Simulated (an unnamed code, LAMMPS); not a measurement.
# Settings and their price: liquid Al2O3 at 2400 K (210 atoms)

Density of this cell: 2.92 g/cm³. The cell holds 210 atoms: 84 Al and 126 O. Its edges and angles: a = 13.450 Å, b = 13.450 Å, c = 13.450 Å, α = 90.0°, β = 90.0°, γ = 90.0°. 210 atoms (84 Al, 126 O) placed at random at 2.92 g/cm³, melted at 4500 K for 20 ps at fixed volume with the Morse and Coulomb pair potential with partial charges (Pedone, Malavasi, Menziani, Cormack and Segre, J. Phys. Chem. B 110, 11780 (2006)). Snapshot at the end of a hold of 20 ps at 2400 K and fixed volume. The starting density is a measured one.

Geometry: as built.

Reference run: Kohn-Sham DFT, PBE, PAW (set soft_2), plane waves (unnamed code), cutoff 420 eV, Γ point, fermi-dirac smearing of 0.207 eV.

| Quantity | Value |
| --- | --- |
| r.m.s. force component | 2.549 eV/Å |
| pressure | 6.255 GPa |
| gap (highest filled to lowest empty level) | 1.266 eV |
| SCF cycles | 11 |
| time | 4.1 s on 1 × NVIDIA H100 80GB HBM3 with 10 threads of AMD EPYC 7R13 (Zen 3), shared host |

**Question.** The same geometry is run again with each of these changes. How far do the results move, and how long does each run take?
- functional HSE06
- functional r2SCAN (500 eV)
- functional LDA
- functional HSE06, support functions
- functional PBE0
- functional PBEsol
- functional B3LYP
- functional PBE0, support functions

Each row is set against the plane-wave reference (Kohn-Sham DFT, PBE, PAW (set soft_2), plane waves; r.m.s. force component 2.55 eV/Å). Times are for 1 × NVIDIA H100 80GB HBM3 with 10 threads of AMD EPYC 7R13 (Zen 3), shared host. The reference's time includes grids, which some other runs skip.

```csv
run,"Δ force, r.m.s. (meV/Å)",share of r.m.s. force (%),Δ pressure (GPa),Δ gap (eV),cycles,time,host memory (GiB),planned on the GPU (GiB)
reference,-,-,-,-,11,4.1 s,1.3,7
functional HSE06,168,6.58,-5.54,1.28,29,66 s,10,9.1
functional r2SCAN (500 eV),129,5.04,-5.07,0.428,10,6.2 s,1.6,8.4
functional LDA,167,6.55,-8.22,-0.0478,12,4.1 s,1.3,7
"functional HSE06, support functions",168,6.59,-5.54,1.28,14,22 s,3.4,16
functional PBE0,170,6.68,-5.64,2.01,31,69 s,10.0,9.1
functional PBEsol,48.9,1.92,-3.48,-0.041,12,3.4 s,1.3,7
functional B3LYP,198,7.75,-3.27,1.68,20,65 s,10,9.1
"functional PBE0, support functions",171,6.69,-5.64,2.01,15,1.9 min,3.9,38
```

Among the changes of functional, dispersion, potentials or spin set against this reference that can be judged, functional B3LYP moves the forces most, by 198 meV/Å r.m.s. (7.7 %). Left aside, for changing more than the model or being in doubt: functional HSE06, support functions (168 meV/Å) and functional PBE0, support functions (171 meV/Å). The gap changes by +1.28 eV with HSE06. 

[Logs are printed without paths, hosts, clocks, repeated set-up lines and the standing remarks that a program may print on its own settings, such as how far it seeks lower states.]

[Hosts, paths, dates, database ids (printed as entryN), source tags and the programs' standing remarks are cut or masked in the printed files.]
